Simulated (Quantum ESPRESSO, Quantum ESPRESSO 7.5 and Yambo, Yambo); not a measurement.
**How the form of the self-energy moves the gap of FeS2 (Marcasite)**

How much does the gap of FeS2 (Marcasite) depend on the approximation to the self-energy?

Program: Quantum ESPRESSO 7.5 and Yambo 5.3.0. Level of theory: PBE and many-body steps on it, plane waves. Results are calculated unless marked as measured.

The database entry behind the starting cell differs from later determinations by our own check (an axis about 0.6 % short against later determinations), so it need not match the best structure at ambient conditions.

## Step 1: The starting structure

It takes space group Pnnm (No. 58, orthorhombic). The conventional cell has a = 4.440 Å, b = 5.390 Å, c = 3.370 Å, α = 90.00°, β = 90.00°, γ = 90.00°. Nearest to Fe lie 6 S at 2.21 to 2.24 Å. Nearest to S lie 3 Fe at 2.21 to 2.24 Å and 1 S at 2.25 Å. Farther neighbours and most contacts between anions are not listed.

Coordinates:

```cif
data_structure
_symmetry_space_group_name_H-M 'Pnnm'
_symmetry_Int_Tables_number 58
_cell_length_a 4.4400
_cell_length_b 5.3900
_cell_length_c 3.3700
_cell_angle_alpha 90.000
_cell_angle_beta 90.000
_cell_angle_gamma 90.000
_cell_volume 80.65
loop_
_atom_site_label
_atom_site_type_symbol
_atom_site_symmetry_multiplicity
_atom_site_Wyckoff_symbol
_atom_site_fract_x
_atom_site_fract_y
_atom_site_fract_z
_atom_site_occupancy
Fe1 Fe 2 a 0.00000 0.00000 0.00000 1
S1 S 4 g 0.20300 0.37500 0.00000 1
```

The cell and positions come from the Crystallography Open Database and are kept as given unless a step says otherwise.

## Step 2: Empty states on the mesh, 4×2×4 mesh, 364 bands

This step: Quantum ESPRESSO 7.5; DFT, PBE, plane waves, norm-conserving pseudopotentials.

The sums over transitions need many empty states on a uniform mesh; this step solves for them.

File pw.in:

```
&control
  calculation = 'nscf'
  prefix = 'x'
  outdir = 'o'
  pseudo_dir = 'pseudo'
/
&system
  ibrav = 0
  nat = 6
  ntyp = 2
  ecutwfc = 82.0
  nbnd = 364
  force_symmorphic = .true.
/
&electrons
  conv_thr = 1e-9
  electron_maxstep = 80
  diago_full_acc = .true.
  diago_thr_init = 5e-6
/
ATOMIC_SPECIES
  Fe 55.845 Fe.upf
  S 32.06 S.upf
CELL_PARAMETERS angstrom
  4.4400000000 0.0000000000 0.0000000000
  0.0000000000 5.3900000000 0.0000000000
  0.0000000000 0.0000000000 3.3700000000
ATOMIC_POSITIONS crystal
  Fe 0.0000000000 0.0000000000 0.0000000000
  Fe 0.5000000000 0.5000000000 0.5000000000
  S 0.2030000000 0.3750000000 0.0000000000
  S 0.2970000000 0.8750000000 0.5000000000
  S 0.7970000000 0.6250000000 0.0000000000
  S 0.7030000000 0.1250000000 0.5000000000
K_POINTS automatic
  4 2 4 0 0 0
```

On the command line:

```bash
$ OMP_NUM_THREADS=1 mpirun -n 4 pw.x -nk 4 -in pw.in > pw.out
```

The log of the run:

```text
Program PWSCF v.7.5 starts

     This program is part of the open-source Quantum ESPRESSO suite
     for quantum simulation of materials; please cite
         "P. Giannozzi et al., J. Phys.:Condens. Matter 21 395502 (2009);
         "P. Giannozzi et al., J. Phys.:Condens. Matter 29 465901 (2017);
         "P. Giannozzi et al., J. Chem. Phys. 152 154105 (2020);
     in publications or presentations arising from this work. More details at

     Atomic positions and unit cell read from directory:
     o/x.save/

     Message from routine setup:
[...]
41.4231  41.4231  42.2441  42.2441  42.8746  42.8746  44.1644  44.1644
     [... 34 further rows ...]
   145.2388 145.2388 145.8795 145.8795 145.9682 145.9682 146.7881 146.7881
   148.3220 148.3220 148.5680 148.5680

          k = 0.0000-0.4119 0.0000 (  6806 PWs)   bands (ev):

     [... further k-points ...]

     highest occupied, lowest unoccupied level (ev):    12.7389   13.5674

     XML data file, pseudopotentials, collected wavefunctions

=------------------------------------------------------------------------------=
   JOB DONE.
=------------------------------------------------------------------------------=
```

Run time: 2.5 min. Hardware: 4 MPI ranks of Intel Xeon 6975P-C (Granite Rapids), shared host; peak memory 1.1 GiB.

This step gave:

| Item | Value |
| --- | --- |
| gap | 0.8285 eV |
| k of the valence top | 0.25, 0, 0.25 |
| k of the conduction bottom | 0, -0.5, -0.5 |
| least direct gap | 1.171 eV |
| k points computed | 18 |
| lowest point of the top converged band, above the valence top | 133.3991 eV |

On this mesh the gap is 0.829 eV.

The density comes from a self-consistent run that is not shown.

## Step 3: Conversion and set-up

This step: Yambo 5.3.0; conversion and set-up on PBE, plane waves, norm-conserving pseudopotentials.

The states are converted to the many-body program's format and the q mesh is built.

On the command line:

```bash
$ (cd o/x.save; p2y > p2y.log; mv SAVE ../..); yambo > setup.log
```

The log of the run:

```text
 Yambo, version 5.3.0

 [02] CORE Variables Setup
 =========================

  [02.01] Unit cells
  ==================

  Cell kind             :  Unknown
  Atoms in the cell     :  Fe  S
  number of Fe atoms    :  2
  number of S  atoms    :   4

  List of atomic masses
  Mass of Fe    :  55.84500
  Mass of S     :  32.06000

  List of atomic coordinates    : [cc]
  Fe1       :  0.000000  0.000000  0.000000  order 1
  Fe2       :  4.195192  5.092812  3.184189  order 2
  S1       :  1.703248  3.819609  0.000000  order 3
  S2       :  2.491944  8.912421  3.184189  order 4
[...]
K/Q-points units:
 rlu = crystal or reduced units; cc = cartesian coordinates; iku = interal k-units

 Q [ 1]         [rlu]:  0.000000  0.000000  0.000000
 Q [ 2]         [rlu]:  0.000000  0.000000  0.250000
 Q [ 3]         [rlu]:  0.000000  0.000000 -0.500000
[...]
Q [ 8]         [rlu]:  0.250000  0.000000  0.250000
 Q [ 9]         [rlu]:  0.250000  0.000000 -0.500000
 Q [10]         [rlu]:  0.250000 -0.500000  0.000000
     [... 6 further rows ...]
 Q [17]         [rlu]: -0.500000 -0.500000  0.250000
 Q [18]         [rlu]: -0.500000 -0.500000 -0.500000

  [03.01] X indexes
  =================

   [03.01.01] Sigma indexes
   ========================

 [06] Game Over & Game summary
```

Hardware: 1 MPI rank.

## Step 4: G0W0, Godby-Needs plasmon pole

G0W0 replaces the xc potential by the self-energy, built once from these orbitals. Only a window of levels is corrected, while the sums run over the empty bands that the input names.

This step: G0W0 on PBE, plane waves, norm-conserving pseudopotentials.

File gw2.in:

```
HF_and_locXC
gw0
dyson
ppa
em1d
rim_cut
RandQpts= 1000000
RandGvec= 1 RL
EXXRLvcs= 82 Ry
VXCRLvcs= 328 Ry
Chimod= "HARTREE"
% BndsRnXp
 1 | 165 |
%
NGsBlkXp= 10 Ry
% LongDrXp
 1 | 1 | 1 |
%
% GbndRnge
 1 | 165 |
%
DysSolver= "n"
ExtendOut
PPAPntXp= 27.21138 eV
% QPkrange
 8 | 8 | 27 | 30 |
 6 | 6 | 27 | 30 |
 1 | 1 | 27 | 30 |
%
```

On the command line:

```bash
$ OMP_NUM_THREADS=1 mpirun -n 4 yambo -F gw2.in -J gw2 -C gw2 > gw2.log
```

The log of the run:

```text
 Yambo, version 5.3.0

 [02] CORE Variables Setup
 =========================

  [... cell, symmetries and grids as in the set-up ...]

  [02.05] Energies & Occupations
  ==============================

  [X] === General ===
  [X] Electronic Temperature                        :  0.000000  0.000000 [eV K]
  [X] Bosonic    Temperature                        :  0.000000  0.000000 [eV K]
  [X] Finite Temperature mode                       : no
  [X] El. density                                   :  0.69436E+24 [cm-3]
  [X] Fermi Level                                   :  12.73885 [eV]

  [X] === Gaps and Widths ===
  [X] Conduction Band Min                           :  0.828547 [eV]
  [X] Valence Band Max                              :  0.000000 [eV]
  [X] Filled Bands                                  :  28
  [X] Empty Bands                                   :    29   364
  [X] Direct Gap                                    :  1.171307 [eV]
  [X] Direct Gap localized at k                     :   6
  [X] Indirect Gap                                  :  0.828547 [eV]
  [X] Indirect Gap between kpts                     :   8   6
  [X] Last valence band width                       :  0.925234 [eV]
  [X] 1st conduction band width                     :  0.947486 [eV]

 [03] Transferred momenta grid and indexing
 ==========================================

 IBZ Q-points                                      :  18
 BZ  Q-points                                      :   32

 K/Q-points units:
 rlu = crystal or reduced units; cc = cartesian coordinates; iku = interal k-units

 Q [ 1]         [rlu]:  0.000000  0.000000  0.000000
 Q [ 2]         [rlu]:  0.000000  0.000000  0.250000
 Q [ 3]         [rlu]:  0.000000  0.000000 -0.500000
 Q [ 4]         [rlu]:  0.000000 -0.500000  0.000000
 Q [ 5]         [rlu]:  0.000000 -0.500000  0.250000
 Q [ 6]         [rlu]:  0.000000 -0.500000 -0.500000
 Q [ 7]         [rlu]:  0.250000  0.000000  0.000000
 Q [ 8]         [rlu]:  0.250000  0.000000  0.250000
 Q [ 9]         [rlu]:  0.250000  0.000000 -0.500000
 Q [10]         [rlu]:  0.250000 -0.500000  0.000000
     [... 6 further rows ...]
 Q [17]         [rlu]: -0.500000 -0.500000  0.250000
 Q [18]         [rlu]: -0.500000 -0.500000 -0.500000

 [04] Coloumb potential Random Integration (RIM)
 ===============================================

  [04.01] RIM initialization
  ==========================

  * Diagonal components only detected *

  8 x (sBL volume)        :  0.113941 [a.u.]
  sBZ random points       :  1000000
  Points outside the sBZ  :   7992674
  RL volume               :  0.455765 [a.u.]
  Integrated volume       :  0.456183 [a.u.]

  [04.02] RIM integrals
  =====================

  Gamma point sphere radius             :  0.087938 [a.u.]
  Points outside the sphere             :   799957
  [Int_sBZ(q=0) 1/q^2]*(Vol_sBZ)^(-1/3) =:  7.516099
                                 should be <:  7.795600

  Summary of Coulomb integrals for non-metallic bands |Q|[au] RIM/Bare

  Q [1] 0.100000E-4 0.964146 * Q [7] 0.187214 0.870156
  Q [2] 0.246656 1.041117 * Q [4] 0.308434 1.164716
  Q [8] 0.309658 1.012278 * Q [10] 0.360805 1.082167
  Q [13] 0.374428 0.969121 * Q [5] 0.394931 1.085846
  Q [11] 0.437058 1.051129 * Q [14] 0.448369 0.993112
  Q [16] 0.485106 1.017945 * Q [3] 0.493311 1.016749
  Q [9] 0.527641 1.011751 * Q [17] 0.544212 1.015843
  Q [6] 0.581797 1.024693 * Q [12] 0.611176 1.019169
  Q [15] 0.619316 1.004391 * Q [18] 0.691870 1.010305

 [WARNING] [Xp] User bands 1-165 break level degeneracy

 [05] Dipoles
 ============

  [05.01] Setup: observables and procedures
  =========================================

  [WARNING] [x,Vnl] slows the Dipoles computation. To neglect it rename the ns.kb_pp file

 [06] Dynamic Dielectric Matrix (PPA)
 ====================================

 [WR./gw2//ndb.pp]---------------------------------------------------------------
  Brillouin Zone Q/K grids (IBZ/BZ)                :   18   32   18   32
  RL vectors                                       :   8413 [WF]
  Coulomb cutoff potential                         : none
  Electronic Temperature                           :  0.000000 [K]
  Bosonic    Temperature                           :  0.000000 [K]
  PPA    diel. fun.  energies                      : Perdew, Burke & Ernzerhof(X)+Perdew, Burke & Ernzerhof(C)
  wavefunctions                                    : Perdew, Burke & Ernzerhof(X)+Perdew, Burke & Ernzerhof(C)
  Global Gauge                                     : length
  X matrix size                                    :  297
  X band range                                     :    1  165
  X e/h energy range                               : -1.000000 -1.000000 [eV]
  X Time ordering                                  : R
  X Hxc Kernel                                     : HARTREE
  X Drude frequency                                :  0.000000  0.000000
  X poles                                          :  100.0000 [o/o]
  RL vectors in the sum                            :   8413
  [r,Vnl] included                                 : yes
  Field direction                                  :  0.577350E-5  0.577350E-5  0.577350E-5
  BZ energy Double Grid                            : no
  BZ energy DbGd points                            : 0
  BZ Q point size factor                           : -1.000000
  X Optical Averaged directions                    : none

 [07] Local Exchange-Correlation + Non-Local Fock
 ================================================

 [VXC] Plane waves :   54623
 [EXS] Plane waves :   6815

 QP @ state[ 1 ] K range:  1  1
 QP @ state[ 1 ] b range:  27  30
 QP @ state[ 2 ] K range:   6   6
 QP @ state[ 2 ] b range:  27  30
 QP @ state[ 3 ] K range:   8   8
 QP @ state[ 3 ] b range:  27  30

 [xc] Functional : Perdew, Burke & Ernzerhof(X)+Perdew, Burke & Ernzerhof(C)
 [xc] LIBXC used to calculate xc functional
  PP Number of Atomic Species                      :  2
  NLCC RL compoments                               :   54623
  PP Number of Atomic Species                      :  2
  NLCC RL compoments                               :   54623

 [xc] E_xc :  -35.09860 [Ha]
      E_xc :  -70.19719 [Ry]

  Local XC kind (lXC) : Perdew, Burke & Ernzerhof(X)+Perdew, Burke & Ernzerhof(C)
  Non-Local XC kind (nlXC) : Hartree-Fock

  Corrections @ K [1] :  [eV]
 <27|nlXC|27> = -30.39595 -0.31591E-17 <27|lXC|27> = -26.40828  0.000000
 <28|nlXC|28> = -27.58984  0.11337E-16 <28|lXC|28> = -25.53873  0.000000
 <29|nlXC|29> = -9.678085 -0.17481E-17 <29|lXC|29> = -13.29749  0.000000
 <30|nlXC|30> = -22.27416 -0.23005E-17 <30|lXC|30> = -26.69402  0.000000

  Corrections @ K [6] :  [eV]
 <27|nlXC|27> = -32.52967  0.18609E-16 <27|lXC|27> = -27.10624  0.75527E-15
 <28|nlXC|28> = -32.52910 -0.14721E-16 <28|lXC|28> = -27.10644  0.000000
[...]
Corrections @ K [8] :  [eV]
[...]
<28|nlXC|28> = -29.65248  0.21706E-17 <28|lXC|28> = -25.34800  0.000000
 <29|nlXC|29> = -17.87487  0.18515E-17 <29|lXC|29> = -23.79391 -0.75527E-15
 <30|nlXC|30> = -18.64312 -0.33978E-17 <30|lXC|30> = -23.72930  0.000000

 [08] Dyson equation: Newton solver
 ==================================

  [08.01] G0W0 (W PPA)
  ====================

  [  GW  ] Bands range     :    1  165
  [GW/PPA] G damping       :  0.100000 [eV]

  QP @ state[ 1 ] K range:  1  1
  QP @ state[ 1 ] b range:  27  30
  QP @ state[ 2 ] K range:   6   6
  QP @ state[ 2 ] b range:  27  30
  QP @ state[ 3 ] K range:   8   8
  QP @ state[ 3 ] b range:  27  30

   Sc/G bands                                       :    1  165
   Sc/G damping                                     :  0.100000 ev
   Sc bands terminator                              : no
   Sx RL components                                 :   6815

   QP @ state[ 1 ] K range                          :  1  1
   QP @ state[ 1 ] b range                          :  27  30
   QP @ state[ 2 ] K range                          :   6   6
   QP @ state[ 2 ] b range                          :  27  30
   QP @ state[ 3 ] K range                          :   8   8
   QP @ state[ 3 ] b range                          :  27  30
   GF energies kind                                 : Perdew, Burke & Ernzerhof(X)+Perdew, Burke & Ernzerhof(C)
   GF WF`s kind                                     : Perdew, Burke & Ernzerhof(X)+Perdew, Burke & Ernzerhof(C)
   Xs energies kind                                 : Perdew, Burke & Ernzerhof(X)+Perdew, Burke & Ernzerhof(C)
   Xs WF`s kind                                     : Perdew, Burke & Ernzerhof(X)+Perdew, Burke & Ernzerhof(C)

 [11] Game Over & Game summary
```

This step gave:

```yaml
g0w0_gap_on_the_points_computed: 0.4242 eV
starting_gap_on_the_mesh: 0.8285 eV
k_of_the_valence_top: 0.25, 0, 0.25
k_of_the_conduction_bottom: 0, 0, 0
least_direct_g0w0_gap_on_the_computed_points: 0.8410 eV
z_at_the_valence_top: 0.7219
z_at_the_conduction_bottom: 0.7855
```

The gap on the mesh goes from 0.83 eV to 0.42 eV, a correction of −0.40 eV.

(Continued in part 2 of 2.)

[Paths, hosts, dates, memory and timing lines, banners, echoed tables and standing remarks are left out of the program output.]

[Logs are printed without paths, hosts, clocks, repeated set-up lines and the standing remarks that a program may print on its own settings, such as how far it seeks lower states.]

[Runs of the session that timed out or met a known fault of the program may be left out.]

[Hosts, paths, dates, database ids (printed as entryN), source tags and the programs' standing remarks are cut or masked in the printed files.]
